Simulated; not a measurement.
# NiH2S2 (model structure): what the settings do to the optical spectrum

How far do the settings move the optical read-outs of NiH2S2 (model structure)? The structure is a model built here, which may or may not match a known phase.

Program: an electronic-structure code. Level of theory: DFT, PBE, plane-wave PAW, default files, scalar-relativistic, independent-particle optical response without local fields. Results are calculated unless marked as measured.

### 1. The structure

The cell holds 5 atoms: 1 Ni, 2 S and 2 H. Its edges and angles: a = 3.849 Å, b = 3.849 Å, c = 33.557 Å, α = 90.0°, β = 90.0°, γ = 60.0°. All O replaced by S in a single layer of NiH2O2. Vacuum lies along c. The height across the vacuum is the one that the program set for its solve, not the one typed.

### 2. Relaxation

Spectra hang on bond lengths, so the cell is first brought to its minimum.

This step: DFT, PBE, plane-wave PAW, default files, scalar-relativistic, relaxation.

The input, input.yaml:

```yaml
crystal:
  lattice:
    - [3.84862577, 0.0, 0.0]
    - [1.92346954, 3.33349446, 0.0]
    - [0.0, 0.0, 19.99636935]
  atoms:
    - { symbol: Ni, position: [0.3358932, 0.3325662, 0.5], spin: 1.0 }
    - { symbol: S, position: [0.0, 0.0, 0.56270918] }
    - { symbol: S, position: [0.6684594, 0.6684594, 0.43729082] }
    - { symbol: H, position: [0.98215451, 0.01435151, 0.62198681] }
    - { symbol: H, position: [0.65410789, 0.68630489, 0.37801319] }
  periodic: [true, true, false]
magnetization:
  spin_polarized: true
kpoints:
  mp_grid: { grid: [8, 8, 1] }
scf:
  occupations: { method: fermi_dirac, width: 0.05 }
hamiltonian:
  xc: pbe
  pseudopotentials: { kind: paw }
output:
  forces: true
  stress: true
relax:
  f_tol: 0.02
  max_steps: 50
  cell: {}
```

Command:

```bash
$ dft run input.yaml --threads 4 --pin off --max-ram 8192MiB --backend cpu --events-out ev --progress --plain --runs-dir out
```

Numbers of over 12 decimals in the logs are rounded to 6 here.

What it wrote:

```text
[...]
cell:  # Å, volume = 395.1282 Å³
    - [3.687359, 0.000530482, 0]
    - [1.843331, 3.193547, 0]
    - [0, 0, 33.557173]
  atoms:
    - { symbol: Ni, position: [0.328142, 0.340318, 0.297945] }
    - { symbol: S, position: [-0.00519753, 0.00699467, 0.331654] }
    - { symbol: S, position: [0.661465, 0.673657, 0.264235] }
    - { symbol: H, position: [0.994784, 0.00703703, 0.372156] }
    - { symbol: H, position: [0.661422, 0.673676, 0.223734] }
[key lines of the parts left out:]
SCF converged after 10 iterations
Magnetization: 1.9708 μB (16.9854 up, 15.0146 down)
Free energy (F): -7676.014039 eV
Fermi energy:    -3.310000 eV
P = ½ c Tr σ = -0.0325 N/m
```

Run time: 74 s. Hardware: 4 threads of Intel Xeon Platinum 8259CL at 2.50GHz (Skylake/Cascade Lake), shared host; peak memory 0.96 GiB.

With the open boundary the program solves in a cell lengthened to 33.6 Å along the normal; volumes below are of that cell.

Step by step:

| step | energy less that of the first step (eV) | largest force component (eV/Å) | volume (Å³) |
| --- | --- | --- | --- |
| 1 | 0.0000 | 7.4779 | 430.52 |
| 2 | -0.9239 | 2.5117 | 427.52 |
| 3 | -1.1671 | 0.5073 | 412.28 |
| 4 | -1.1981 | 0.3353 | 404.86 |
| 5 | -1.2151 | 0.0256 | 399.38 |
| 6 | -1.2169 | 0.0767 | 396.44 |
| 7 | -1.2174 | 0.0042 | 395.13 |
| 8* | -1.2147 | 0.0056 | 395.13 |

Relaxation steps marked * repeat the geometry before them on a plane-wave basis chosen anew for their cell, so energy and pressure can jump there.

Forces are held to the 2 operations that the run works with; a distortion that breaks them can't arise in this run.

| cell as run | before | after | change |
| --- | --- | --- | --- |
| a (Å) | 3.849 | 3.687 | -4.2 % |
| b (Å) | 3.849 | 3.687 | -4.2 % |
| γ (°) | 60.01 | 60.00 | -0.0 % |

The atoms that moved most (Å, along periodic axes as changes of fractional coordinates times the final cell, across vacuum about the mean position):

| atom | dx | dy | dz | length |
| --- | --- | --- | --- | --- |
| S2 | -0.006 | 0.022 | -0.123 | 0.125 |
| S3 | -0.016 | 0.017 | 0.123 | 0.125 |
| H4 | 0.033 | -0.023 | 0.051 | 0.065 |
| H5 | 0.004 | -0.040 | -0.051 | 0.065 |
| Ni1 | -0.014 | 0.025 | 0.000 | 0.029 |

The relaxed structure:

```xyz
5
Lattice="3.6874 0.0005 0.0000 1.8433 3.1935 0.0000 0.0000 0.0000 33.5572" Properties=species:S:1:pos:R:3
Ni    1.8373    1.0870    9.9982
S    -0.0063    0.0223   11.1294
S     3.6808    2.1517    8.8670
H     3.6811    0.0230   12.4885
H     3.6807    2.1518    7.5079
```

The relaxation ends with a largest force component of 0.0056 eV/Å.

### 3. Spectrum

With the density converged, the vertical transitions are summed over the zone.

This step: DFT, PBE, plane-wave PAW, default files, scalar-relativistic, independent-particle optical response without local fields.

The input, input.yaml:

```yaml
crystal:
  lattice:
    - [3.687358578, 0.0005304817, 0.0]
    - [1.8433307601, 3.1935474434, 0.0]
    - [0.0, 0.0, 19.98]
  atoms:
    - { symbol: Ni, position: [0.3281417567, 0.3403176433, 0.5], spin: 1.0 }
    - { symbol: S, position: [-0.0051975298, 0.0069946656, 0.5566162145] }
    - { symbol: S, position: [0.6614647344, 0.6736569298, 0.4433837855] }
    - { symbol: H, position: [0.9947836719, 0.0070370333, 0.6246400033] }
    - { symbol: H, position: [0.6614223667, 0.6736757281, 0.3753599967] }
magnetization:
  spin_polarized: true
kpoints:
  mp_grid: { grid: [8, 8, 1] }
scf:
  occupations: { method: gaussian, width: 0.02 }
hamiltonian:
  xc: pbe
  pseudopotentials: { kind: paw }
output:
  optics:
    e_range: [0, 20]
    de: 0.05
    sigma: 0.05
    nscf_kmesh: { grid: [12, 12, 1] }
    bands: { spectra_wanted_up_to: 20 }
```

What it wrote:

```text
[...]
Crystal: 5 atoms, lattice volume = 235.260 Å³
Basis set: ecut = 420 eV, 4603 PW (Γ)
Bands: 22, of which v1, the nominal top of the filled ones, is band 16 counted from 1 (15 counted from 0)
[...]
k-points: 21 of 64 (time reversal used)
[...]
SCF 1 converged in 15 iterations: F = -7676.012752 eV  dr2 = 3.73e-13
[...]
SCF converged after 15 iterations
Magnetization: 2.0000 μB (17.0000 up, 15.0000 down)
[...]
Free energy (F): -7676.012752 eV
[...]
Fermi energy:    -0.522623 eV
[...]
(head of the table of spectra)
# eps_inf(xx yy zz) = 2.944900 2.944881 2.423455
# eps_inf_bands = all
# eps_inf_summed_bands(xx yy zz) = 2.929691 2.929672 2.409101
# eps_inf_completed(xx yy zz) = 2.944900 2.944881 2.423455
# k_sum = mesh_cells
# eps2_relative_error = 0.0005
# eps_inf_relative_error = 0.0039
# f_sum_n_eff(xx yy zz) = 16.362814 16.362771 16.736122 of n_electrons = 32.000000
# f_sum_n_eff_momentum_only(xx yy zz) = 18.128834 18.128834 18.491884
# n_bands = 97
# n_bands_set_by = photon_energy
# valid_up_to_ev = 26.163183
# evaluated_top_ev = 134.300000
# all_electron_strengths = true
# band_completion = completed
# lanczos_steps = 7
# wanted_up_to_ev = 20.000000
# change_inside_cells = 0.0005 (estimated)
```

It took 94 s on 4 threads; peak memory 2.3 GiB.

Read-outs, printed or worked out from the files:

- magnetization: 2 μB
- absolute magnetization: 2.076 μB
- site moments: 1.325, 0.06065, 0.06065, 0.006031, 0.006031 μB
- static polarisability along x: 3.092 Å
- onset (0.5 % absorbance, or the direct gap if higher): 1.498 eV
- strongest absorbance peak: 6.897 eV
- peak absorbance: 16.07 %
- least direct gap on the mesh: 1.498 eV
- bands summed: 97
- spectra valid up to: 26.16 eV
- program's estimate of the k-sum error in Im epsilon: 0.05 %
- electrons in the f-sum: 16.36

The absorbance of the free sheet, E ∥ x or y has structure finer than the step of the table below, so its rows give means over 1 eV, whole bins alone (the curve runs from 0 to 20 eV). Peaks (eV: height): 3.2: 13.1, 6.9: 16.1, 7.9: 13.2, 9.4: 12.2, 10.6: 12.8, 13.1: 8.39, 14.1: 8.44.

Table of absorbance of the free sheet, E ∥ x or y by photon energy; means over each step:

photon energy (eV), absorbance of the free sheet, E ∥ x or y (%) and a bar:
```
        1        0.0 
        2        2.6 ######
        3        5.3 ############
        4        5.5 ############
        5        2.3 #####
        6        6.6 ###############
        7       13.4 ##############################
        8       10.8 ########################
        9        9.2 #####################
       10       10.2 #######################
       11       10.1 #######################
       12        7.6 #################
       13        7.5 #################
       14        7.5 #################
       15        6.1 ##############
       16        3.6 ########
       17        3.3 #######
       18        2.9 ######
       19        2.3 #####
```

### 4. Sum at the mesh points, 11×11×1

How good is the plain sum over mesh points?

input.yaml: that of step 3 with these lines changed.

```diff
@@ -25,3 +25,4 @@
     sigma: 0.05
-    nscf_kmesh: { grid: [12, 12, 1] }
+    nscf_kmesh: { grid: [11, 11, 1] }
+    kdotp_interpolation: "off"
     bands: { spectra_wanted_up_to: 20 }
```

What it wrote:

```text
[...]
Crystal: 5 atoms, lattice volume = 235.260 Å³
Basis set: ecut = 420 eV, 4603 PW (Γ)
Bands: 22, of which v1, the nominal top of the filled ones, is band 16 counted from 1 (15 counted from 0)
[...]
k-points: 21 of 64 (time reversal used)
[...]
SCF 1 converged in 15 iterations: F = -7676.012752 eV  dr2 = 3.73e-13
[...]
SCF converged after 15 iterations
Magnetization: 2.0000 μB (17.0000 up, 15.0000 down)
[...]
Free energy (F): -7676.012752 eV
[...]
Fermi energy:    -0.522623 eV
[...]
(head of the table of spectra)
# eps_inf(xx yy zz) = 2.945482 2.945428 2.423359
# eps_inf_bands = all
# eps_inf_summed_bands(xx yy zz) = 2.930313 2.930259 2.409040
# eps_inf_completed(xx yy zz) = 2.945482 2.945428 2.423359
# k_sum = mesh_points (output.optics.kdotp_interpolation: off)
# eps_inf_relative_error = 0.0044
# f_sum_n_eff(xx yy zz) = 16.366852 16.366769 16.739868 of n_electrons = 32.000000
# f_sum_n_eff_momentum_only(xx yy zz) = 18.132050 18.132008 18.493462
# n_bands = 97
# n_bands_set_by = photon_energy
# valid_up_to_ev = 26.153735
# evaluated_top_ev = 133.900000
# all_electron_strengths = true
# band_completion = completed
# lanczos_steps = 7
# wanted_up_to_ev = 20.000000
```

The job ended after 53 s (4 threads; peak memory 1.5 GiB).

This step gave:

- static polarisability along x: 3.093 Å
- least direct gap on the mesh: 1.501 eV
- spectra valid up to: 26.15 eV
- electrons in the f-sum: 16.37

The sum runs over mesh points 0.18 Å⁻¹ apart with no interpolation, so peaks are partly noise of the mesh and static values carry its error.

The absorbance of the free sheet has structure finer than the step of the table below, so its rows give means over 1 eV, whole bins alone (the curve runs from 0 to 20 eV). Peaks (eV: height): base run 3.2: 13.1, 6.9: 16.1, 7.9: 13.2, 9.4: 12.2, 10.6: 12.8, 13.1: 8.39, 14.1: 8.44; sum at the mesh points, 11×11×1 6.8: 18.9, 7.0: 19.9, 7.2: 16.0, 7.8: 15.8, 8.1: 13.9, 9.5: 15.9, 10.6: 13.8.

The runs together. Absorbance of the free sheet against photon energy; means over each step:

| photon energy (eV) | base run (%) | sum at the mesh points, 11×11×1 (%) |
| --- | --- | --- |
| 1 | 0.0389 | 0.0373 |
| 2 | 2.64 | 2.65 |
| 3 | 5.32 | 5.13 |
| 4 | 5.50 | 5.59 |
| 5 | 2.27 | 2.33 |
| 6 | 6.64 | 6.62 |
| 7 | 13.4 | 12.9 |
| 8 | 10.8 | 11.0 |
| 9 | 9.23 | 9.13 |
| 10 | 10.2 | 10.1 |
| 11 | 10.1 | 10.4 |
| 12 | 7.59 | 7.40 |
| 13 | 7.50 | 7.61 |
| 14 | 7.55 | 7.46 |
| 15 | 6.08 | 6.08 |
| 16 | 3.63 | 3.60 |
| 17 | 3.27 | 3.19 |
| 18 | 2.91 | 2.99 |
| 19 | 2.30 | 2.30 |

The static polarisability stays at 3.09 Å and the least direct gap stays at 1.50 eV, in 56 % of the base run's time.

### 5. Summary of results

* static polarisability along x: 3.09 Å
* onset (0.5 % absorbance, or the direct gap if higher): 1.50 eV
* strongest absorbance peak: 6.90 eV
* peak absorbance: 16.1 %

The static polarisability changes by under 1 % in “sum at the mesh points, 11×11×1”. In the base run the highest peak of the absorbance is 16.1 % of normally incident light, at 6.90 eV (E ∥ x, up to 20 eV). Excitons and phonon-assisted transitions are missing, and so are local fields; PBE gaps are as a rule too small, which pulls the onset down and the polarisability up. In the base run ε includes the program's bounded estimate of what the bands above those summed add. The magnetic state comes from one start and need not be the lowest. In the base run the cell is 20.0 Å high, and the in-plane polarisability is (ε − 1) times that height over 4π; a run in another cell uses its own height.

[Logs are printed without paths, hosts, clocks, repeated set-up lines and the standing remarks that a program may print on its own settings, such as how far it seeks lower states.]

[Hosts, paths, dates, database ids (printed as entryN), source tags and the programs' standing remarks are cut or masked in the printed files.]
